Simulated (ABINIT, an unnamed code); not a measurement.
# NbC (Niobocarbide): electron-phonon coupling, part 3 of 6

How strong is the electron-phonon coupling in NbC (Niobocarbide)?

ABINIT 10.8.3; DFT PBE, scalar-relativistic, plane waves, PseudoDojo norm-conserving pseudopotentials.

So far. Step 4 (Self-consistent run for the response): The cell stands at -0.57 GPa: the relaxation ran with a smoothed and higher cutoff and on another k mesh. Step 5 (Linear response at Γ): The acoustic modes at Γ come out as far as 3.3 cm⁻¹ from zero, where they should vanish, a small numerical error. The relaxed cell has a = 4.486 Å (conventional setting).

## (7) Interpolated phonon bands

anaddb transforms the dynamical matrices to force constants and back along the path; points of the mesh come back as solved, but for the sum rule and, in polar crystals, the LO-TO term at Γ; the rest is interpolation.

Input file anaddb.abi:

```
ddb_filepath "all_DDB"
output_file "anaddb.abo"
outdata_prefix "anaddb"
ifcflag 1
ngqpt 4 4 4
nqshft 1
q1shft 0.0 0.0 0.0
asr 1
chneut 0
dipdip 0
dipquad 0
quadquad 0
enunit 0
eivec 0
nph1l 62
qph1l 
    0.0 0.0 0.0 1.0
    0.05 0.0 0.05 1.0
    0.1 0.0 0.1 1.0
    0.15 0.0 0.15 1.0
    0.2 0.0 0.2 1.0
    0.25 0.0 0.25 1.0
    0.3 0.0 0.3 1.0
    0.35 0.0 0.35 1.0
    0.4 0.0 0.4 1.0
    0.45 0.0 0.45 1.0
    0.5 0.0 0.5 1.0
    0.5125 0.025 0.5125 1.0
    0.525 0.05 0.525 1.0
    0.5375 0.075 0.5375 1.0
    0.55 0.1 0.55 1.0
    0.5625 0.125 0.5625 1.0
    0.575 0.15 0.575 1.0
    0.5875 0.175 0.5875 1.0
    0.6 0.2 0.6 1.0
    0.6125 0.225 0.6125 1.0
    0.625 0.25 0.625 1.0
    0.375 0.375 0.75 1.0
    0.3375 0.3375 0.675 1.0
    0.3 0.3 0.6 1.0
    0.2625 0.2625 0.525 1.0
    0.225 0.225 0.45 1.0
    0.1875 0.1875 0.375 1.0
    0.15 0.15 0.3 1.0
    0.1125 0.1125 0.225 1.0
    0.075 0.075 0.15 1.0
    0.0375 0.0375 0.075 1.0
    0.0 0.0 0.0 1.0
    0.05 0.05 0.05 1.0
    0.1 0.1 0.1 1.0
    0.15 0.15 0.15 1.0
    0.2 0.2 0.2 1.0
    0.25 0.25 0.25 1.0
    0.3 0.3 0.3 1.0
    0.35 0.35 0.35 1.0
    0.4 0.4 0.4 1.0
    0.45 0.45 0.45 1.0
    0.5 0.5 0.5 1.0
    0.5 0.475 0.525 1.0
    0.5 0.45 0.55 1.0
    0.5 0.425 0.575 1.0
    0.5 0.4 0.6 1.0
    0.5 0.375 0.625 1.0
    0.5 0.35 0.65 1.0
    0.5 0.325 0.675 1.0
    0.5 0.3 0.7 1.0
    0.5 0.275 0.725 1.0
    0.5 0.25 0.75 1.0
    0.5 0.225 0.725 1.0
    0.5 0.2 0.7 1.0
    0.5 0.175 0.675 1.0
    0.5 0.15 0.65 1.0
    0.5 0.125 0.625 1.0
    0.5 0.1 0.6 1.0
    0.5 0.075 0.575 1.0
    0.5 0.05 0.55 1.0
    0.5 0.025 0.525 1.0
    0.5 0.0 0.5 1.0
```

Input file mrgddb.in:

```
all_DDB
merged
8
dfpt_gammao_DDB
dfpt_qo_DS1_DDB
dfpt_qo_DS2_DDB
dfpt_qo_DS3_DDB
dfpt_qo_DS4_DDB
dfpt_qo_DS5_DDB
dfpt_qo_DS6_DDB
dfpt_qo_DS7_DDB
```

Started as:

```bash
$ mrgddb < mrgddb.in > mrgddb.log
$ OMP_NUM_THREADS=1 anaddb anaddb.abi > anaddb.log
```

Numbers of over 12 decimals in the logs are rounded to 6 here.

anaddb.abo, the main output file:

```text
[banners, grids, parts of the stress and lines that vanish by symmetry left out]
-outvars_anaddb: echo values of input variables ----------------------

 Flags :
[...]
Phonon wavevector (reduced coordinates) :  0.00000  0.00000  0.00000
 Phonon energies in Hartree :
[...]
Phonon frequencies in cm-1    :
-  0.000000E+00  0.000000E+00  0.000000E+00  5.173755E+02  5.173755E+02
-  5.173755E+02
[...]
Phonon wavevector (reduced coordinates) :  0.05000  0.00000  0.05000
 Phonon energies in Hartree :
[...]
Phonon frequencies in cm-1    :
-  4.020244E+01  4.020244E+01  7.134871E+01  5.188722E+02  5.188722E+02
-  5.258001E+02
[...]
Phonon wavevector (reduced coordinates) :  0.10000  0.00000  0.10000
 Phonon energies in Hartree :
[...]
Phonon frequencies in cm-1    :
-  7.557833E+01  7.557833E+01  1.283987E+02  5.216554E+02  5.216554E+02
-  5.474131E+02
[...]
Phonon wavevector (reduced coordinates) :  0.15000  0.00000  0.15000
 Phonon energies in Hartree :
[...]
Phonon frequencies in cm-1    :
-  1.045737E+02  1.045737E+02  1.643806E+02  5.226997E+02  5.226997E+02
-  5.732886E+02
[...]
Phonon wavevector (reduced coordinates) :  0.20000  0.00000  0.20000
 Phonon energies in Hartree :
[...]
Phonon frequencies in cm-1    :
-  1.294075E+02  1.294075E+02  1.821270E+02  5.212876E+02  5.212876E+02
-  5.943839E+02
  Phonon wavevector (reduced coordinates) :  0.25000  0.00000  0.25000
 Phonon energies in Hartree :
[...]
Phonon frequencies in cm-1    :
-  1.526343E+02  1.526343E+02  1.905659E+02  5.198754E+02  5.198754E+02
-  6.057752E+02
  Phonon wavevector (reduced coordinates) :  0.30000  0.00000  0.30000
 Phonon energies in Hartree :
[...]
Phonon frequencies in cm-1    :
-  1.734283E+02  1.734283E+02  1.985611E+02  5.213480E+02  5.213480E+02
-  6.069102E+02
  Phonon wavevector (reduced coordinates) :  0.35000  0.00000  0.35000
 Phonon energies in Hartree :
[...]
Phonon frequencies in cm-1    :
-  1.885573E+02  1.885573E+02  2.093919E+02  5.258673E+02  5.258673E+02
-  5.998623E+02
  Phonon wavevector (reduced coordinates) :  0.40000  0.00000  0.40000
 Phonon energies in Hartree :
[...]
Phonon frequencies in cm-1    :
-  1.962612E+02  1.962612E+02  2.206318E+02  5.310023E+02  5.310023E+02
-  5.884329E+02
  Phonon wavevector (reduced coordinates) :  0.45000  0.00000  0.45000
 Phonon energies in Hartree :
[...]
Phonon frequencies in cm-1    :
-  1.982625E+02  1.982625E+02  2.286172E+02  5.344662E+02  5.344662E+02
-  5.779308E+02
  Phonon wavevector (reduced coordinates) :  0.50000  0.00000  0.50000
 Phonon energies in Hartree :
[...]
Phonon frequencies in cm-1    :
-  1.982774E+02  1.982774E+02  2.314191E+02  5.355991E+02  5.355991E+02
-  5.736578E+02
  Phonon wavevector (reduced coordinates) :  0.51250  0.02500  0.51250
 Phonon energies in Hartree :
[...]
Phonon frequencies in cm-1    :
-  1.981619E+02  1.989481E+02  2.313592E+02  5.358451E+02  5.361921E+02
-  5.733280E+02
  Phonon wavevector (reduced coordinates) :  0.52500  0.05000  0.52500
 Phonon energies in Hartree :
[...]
Phonon frequencies in cm-1    :
-  1.977903E+02  2.008612E+02  2.311730E+02  5.365814E+02  5.379459E+02
-  5.723473E+02
  Phonon wavevector (reduced coordinates) :  0.53750  0.07500  0.53750
 Phonon energies in Hartree :
[...]
Phonon frequencies in cm-1    :
-  1.970925E+02  2.037392E+02  2.308422E+02  5.378009E+02  5.407860E+02
-  5.707407E+02
[...]
Phonon wavevector (reduced coordinates) :  0.50000  0.47500  0.52500
 Phonon energies in Hartree :
[...]
Phonon frequencies in cm-1    :
-  1.035783E+02  1.054967E+02  1.499500E+02  5.761134E+02  5.764782E+02
-  6.369893E+02
  Phonon wavevector (reduced coordinates) :  0.50000  0.45000  0.55000
 Phonon energies in Hartree :
[...]
Phonon frequencies in cm-1    :
-  1.118452E+02  1.187651E+02  1.602801E+02  5.742584E+02  5.755577E+02
-  6.313805E+02
  Phonon wavevector (reduced coordinates) :  0.50000  0.42500  0.57500
 Phonon energies in Hartree :
[...]
Phonon frequencies in cm-1    :
-  1.229148E+02  1.365206E+02  1.741691E+02  5.711011E+02  5.734507E+02
-  6.232786E+02
  Phonon wavevector (reduced coordinates) :  0.50000  0.40000  0.60000
 Phonon energies in Hartree :
[...]
Phonon frequencies in cm-1    :
-  1.346108E+02  1.554827E+02  1.885378E+02  5.666500E+02  5.695545E+02
-  6.142650E+02
  Phonon wavevector (reduced coordinates) :  0.50000  0.37500  0.62500
 Phonon energies in Hartree :
[...]
Phonon frequencies in cm-1    :
-  1.455467E+02  1.734626E+02  2.010418E+02  5.610881E+02  5.636585E+02
-  6.058255E+02
  Phonon wavevector (reduced coordinates) :  0.50000  0.35000  0.65000
 Phonon energies in Hartree :
[...]
Phonon frequencies in cm-1    :
-  1.551073E+02  1.891415E+02  2.103059E+02  5.548542E+02  5.564487E+02
-  5.987120E+02
[...]
Phonon wavevector (reduced coordinates) :  0.50000  0.02500  0.52500
 Phonon energies in Hartree :
[...]
Phonon frequencies in cm-1    :
-  1.983365E+02  1.993087E+02  2.312961E+02  5.358764E+02  5.369801E+02
-  5.729988E+02
  Phonon wavevector (reduced coordinates) :  0.50000  0.00000  0.50000
 Phonon energies in Hartree :
[...]
Phonon frequencies in cm-1    :
-  1.982774E+02  1.982774E+02  2.314191E+02  5.355991E+02  5.355991E+02
-  5.736578E+02
-
```

Numbers from this step:

```yaml
lowest_frequency_on_the_path: 0 cm⁻¹
```

Anaddb. Phonon branches along the path, in cm⁻¹:

```csv
point,branch 1,branch 2,branch 3,branch 4,branch 5,branch 6
Γ,0,0,0,517,517,517
halfway,153,153,191,520,520,606
X,198,198,231,536,536,574
halfway,194,211,230,542,549,566
U,175,216,222,547,557,578
jump to K,175,216,222,547,557,578
halfway,130,171,193,525,562,609
Γ,0,0,0,517,517,517
halfway,135,135,215,547,547,600
L,100,100,146,577,577,639
halfway,146,174,201,561,564,606
W,176,218,218,538,538,585
halfway,193,214,227,539,559,562
X,198,198,231,536,536,574
```

The phonon branches as a text plot (rows in cm⁻¹):

```
    626 |                    ***             *********
    599 |    *******       **   **          *         ****
    572 |   *       ************* **       *  *********   *******
    546 |  *        ********     ****    *****         **********
    519 |***********        ***************
    493 |
    466 |
    439 |
    413 |
    386 |
    359 |
    333 |
    306 |
    280 |
    253 |
    226 |         **********                **          *********
    200 |      **********  *******         *  *      ****    ****
    173 |   *** *        ** ***** **      *    *   ** * *****
    146 |      *           **    *  *       **  *** ****
    120 |  * **              *******     * *  **   **
     93 |   *                       *     *     ***
     67 | **                         *  **
     40 | *                          *  *
     13 |*                            **
         Γ           X  U|K            Γ         L        W     X
```

All branches are real along the path.

## (8) Sums over the zone

Sums over the zone need many more wavevectors than were solved, so the interpolation is sampled on a dense mesh.

Input file anaddb.abi:

```
ddb_filepath "all_DDB"
output_file "anaddb.abo"
outdata_prefix "anaddb"
ifcflag 1
ngqpt 4 4 4
nqshft 1
q1shft 0.0 0.0 0.0
asr 1
chneut 0
dipdip 0
dipquad 0
quadquad 0
prtdos 2
ng2qpt 17 17 17
dosdeltae 4.5563e-06
ntemper 11
temperinc 100.0
tempermin 0.0
```

Started as:

```bash
$ OMP_NUM_THREADS=1 anaddb anaddb.abi > anaddb.log
```

anaddb.abo, the main output file:

```text
[banners, grids, parts of the stress and lines that vanish by symmetry left out]
-outvars_anaddb: echo values of input variables ----------------------

 Flags :
     ifcflag         1
 Miscellaneous information :
         asr         1
      chneut         0
 Interatomic Force Constants Inputs :
      dipdip         0
     dipquad         0
    quadquad         0
      ifcana         0
      ifcout         0
 Description of grid 1 :
        brav         1
       ngqpt         4         4         4
      nqshft         1
      q1shft
                     0.00000000E+00  0.00000000E+00  0.00000000E+00
 Phonon DOS information :
   dosdeltae  4.55630000E-06
    dossmear  4.55633525E-06
 Description of grid 2 (Fourier interp. or BZ sampling):
      ng2qpt        17        17        17
      ngrids         4
      q2shft         0.00000000E+00  0.00000000E+00  0.00000000E+00

================================================================================

 read the DDB information and perform some checks

  ==== Info on the Cryst% object ====
 Real(R)+Recip(G) space primitive vectors, cartesian coordinates (Bohr,Bohr^-1):
 R(1)=  0.0000000  4.2389231  4.2389231  G(1)= -0.1179545  0.1179545  0.1179545
 R(2)=  4.2389231  0.0000000  4.2389231  G(2)=  0.1179545 -0.1179545  0.1179545
 R(3)=  4.2389231  4.2389231  0.0000000  G(3)=  0.1179545  0.1179545 -0.1179545
 Unit cell volume ucvol=  1.5233392E+02 bohr^3
 Angles (23,13,12)=  6.00000000E+01  6.00000000E+01  6.00000000E+01 degrees
 Time-reversal symmetry is present
 Reduced atomic positions [iatom, xred, symbol]:
    1)    0.0000000  0.0000000  0.0000000  Nb
    2)    0.5000000  0.5000000  0.5000000   C

 DDB file with 8 blocks has been read.

================================================================================

 Calculation of the interatomic forces

       Homogeneous q point set in the B.Z.
 Grid q points  :       64
  1)   0.00000000E+00  0.00000000E+00  0.00000000E+00
  2)   2.50000000E-01  0.00000000E+00  0.00000000E+00
  3)   5.00000000E-01  0.00000000E+00  0.00000000E+00
  4)  -2.50000000E-01  0.00000000E+00  0.00000000E+00
  5)   0.00000000E+00  2.50000000E-01  0.00000000E+00
  6)   2.50000000E-01  2.50000000E-01  0.00000000E+00
  7)   5.00000000E-01  2.50000000E-01  0.00000000E+00
  8)  -2.50000000E-01  2.50000000E-01  0.00000000E+00
  9)   0.00000000E+00  5.00000000E-01  0.00000000E+00
 10)   2.50000000E-01  5.00000000E-01  0.00000000E+00
 11)   5.00000000E-01  5.00000000E-01  0.00000000E+00
 12)  -2.50000000E-01  5.00000000E-01  0.00000000E+00
 13)   0.00000000E+00 -2.50000000E-01  0.00000000E+00
 14)   2.50000000E-01 -2.50000000E-01  0.00000000E+00
[...]
58)   2.50000000E-01  5.00000000E-01 -2.50000000E-01
 59)   5.00000000E-01  5.00000000E-01 -2.50000000E-01
 60)  -2.50000000E-01  5.00000000E-01 -2.50000000E-01
 61)   0.00000000E+00 -2.50000000E-01 -2.50000000E-01
 62)   2.50000000E-01 -2.50000000E-01 -2.50000000E-01
 63)   5.00000000E-01 -2.50000000E-01 -2.50000000E-01
 64)  -2.50000000E-01 -2.50000000E-01 -2.50000000E-01

 The interatomic forces have been obtained

================================================================================

 Calculation of phonon density of states

 Average speed of sound partial sums:     0.2611682153E-02 (at units)
-                                   =           5.7136 [km/s]

 Debye frequency from partial sums:     0.1906068239E-02 (Ha)
-                                 =     0.1254132654E+02 (THz)
-Debye temperature from partial sums:     0.6018887454E+03 (K)

 Average speed of sound:     0.3349127902E-02 (at units)
-                      =           7.3269 [km/s]

 Debye frequency from DOS:     0.2444273824E-02 (Ha)
-                        =     0.1608254918E+02 (THz)
-Debye temperature from DOS:     0.7718406273E+03 (K)

-
```

Read from the output:

```yaml
share_of_modes_beyond_3i_cm_minus1_on_the_dense_interpolated_mesh: 0
zero_point_energy_per_atom: 68.94 meV
heat_capacity_at_300_k: 18.73 J/(mol atoms K)
vibrational_entropy_at_300_k: 18.50 J/(mol atoms K)
```

The phonon density of states has structure finer than the step of the table below, so its rows give means over 25 cm⁻¹, whole bins alone (the curve runs from -30 to 666 cm⁻¹). Peaks (cm⁻¹: height): 198.0: 0.0435, 538.0: 0.0474, 574.0: 0.0496, 606.0: 0.0276.

Tetrahedra. The phonon density of states by wavenumber; means over each step:

```csv
wavenumber (cm⁻¹),phonon density of states (1/cm⁻¹/cell)
0,5.0e-7
25,2.5e-5
50,2.2e-4
75,6.8e-4
100,0.00215
125,0.0150
150,0.0225
175,0.0255
200,0.0377
225,0.0160
250,0
275,0
300,0
325,0
350,0
375,0
400,0
425,0
450,0
475,0
500,0
525,0.0215
550,0.0378
575,0.0304
600,0.0209
625,0.00884
650,7.2e-5
```

Harmonic thermodynamic functions per atom, summed over the density of states scaled to three modes an atom; melting is ignored. Thermodynamic functions:

```csv
T (K),F_vib (meV/atom),S (J/mol-atom/K),C_V (J/mol-atom/K)
0,68.94,0,0
50,68.87,0.673,2.338
100,67.7,4.091,7.768
200,59.46,11.72,14.57
300,43.71,18.5,18.73
400,21.48,24.23,20.98
500,-6.2,29.06,22.25
600,-38.51,33.19,23
700,-74.81,36.77,23.49
800,-114.6,39.93,23.81
900,-157.5,42.75,24.04
1000,-203.1,45.29,24.21
```

At 300 K the heat capacity has reached 75 % of the Dulong-Petit value.

## (9) Levels on a dense mesh

The coupling is a sum over pairs of states at the Fermi level and needs a much denser mesh than the density does.

Input file nscf.abi:

```
# bands on a dense mesh
iscf -2
getden_filepath "gso_DEN"
tolwfr 1.0d-16
nbdbuf 2
prtwf 1

# basis, mesh and filling
ecut 37.0
ngkpt 24 24 24
nshiftk 1
shiftk 0.0 0.0 0.0
istwfk *1
occopt 7
tsmear 0.01
nband 15
nstep 100
diemac 1000000.0
prtebands 0
prtgsr 0

# cell and atoms
acell 5.994742555 5.994742555 5.994742555
rprim 
    0.0 0.7071067812 0.7071067812
    0.7071067812 0.0 0.7071067812
    0.7071067812 0.7071067812 0.0
ntypat 2
znucl 41 6
natom 2
typat 1 2
xred 
    0.0 0.0 0.0
    0.5 0.5 0.5
pp_dirpath "./pseudo"
pseudos "Nb.upf, C.upf"
```

Started as:

```bash
$ OMP_NUM_THREADS=1 mpirun -n 16 abinit nscf.abi > nscf.log
```

nscf.abo, the main output file:

```text
[banners, grids, parts of the stress and lines that vanish by symmetry left out]
- input  file    -> nscf.abi
- output file    -> nscf.abo
- root for input  files -> nscfi
[...]
Symmetries : space group Fm -3 m (#225); Bravais cF (face-center cubic)
[...]
mpw =        1660          nfft =       46656          nkpt =         413
[...]
== DATASET  1 ==================================================================
[...]
cutoff_energies: {ecut:  37.0, pawecutdg:  -1.0, }
[...]
-outvars: echo values of variables after computation
            acell      5.9947425550E+00  5.9947425550E+00  5.9947425550E+00 Bohr
================================================================================
```

[end of part 3 of 6]

[Host names and launcher messages were left out of these logs when they were recorded.]

[Logs are printed without paths, hosts, clocks, repeated set-up lines and the standing remarks that a program may print on its own settings, such as how far it seeks lower states.]

[Hosts, paths, dates, database ids (printed as entryN), source tags and the programs' standing remarks are cut or masked in the printed files.]
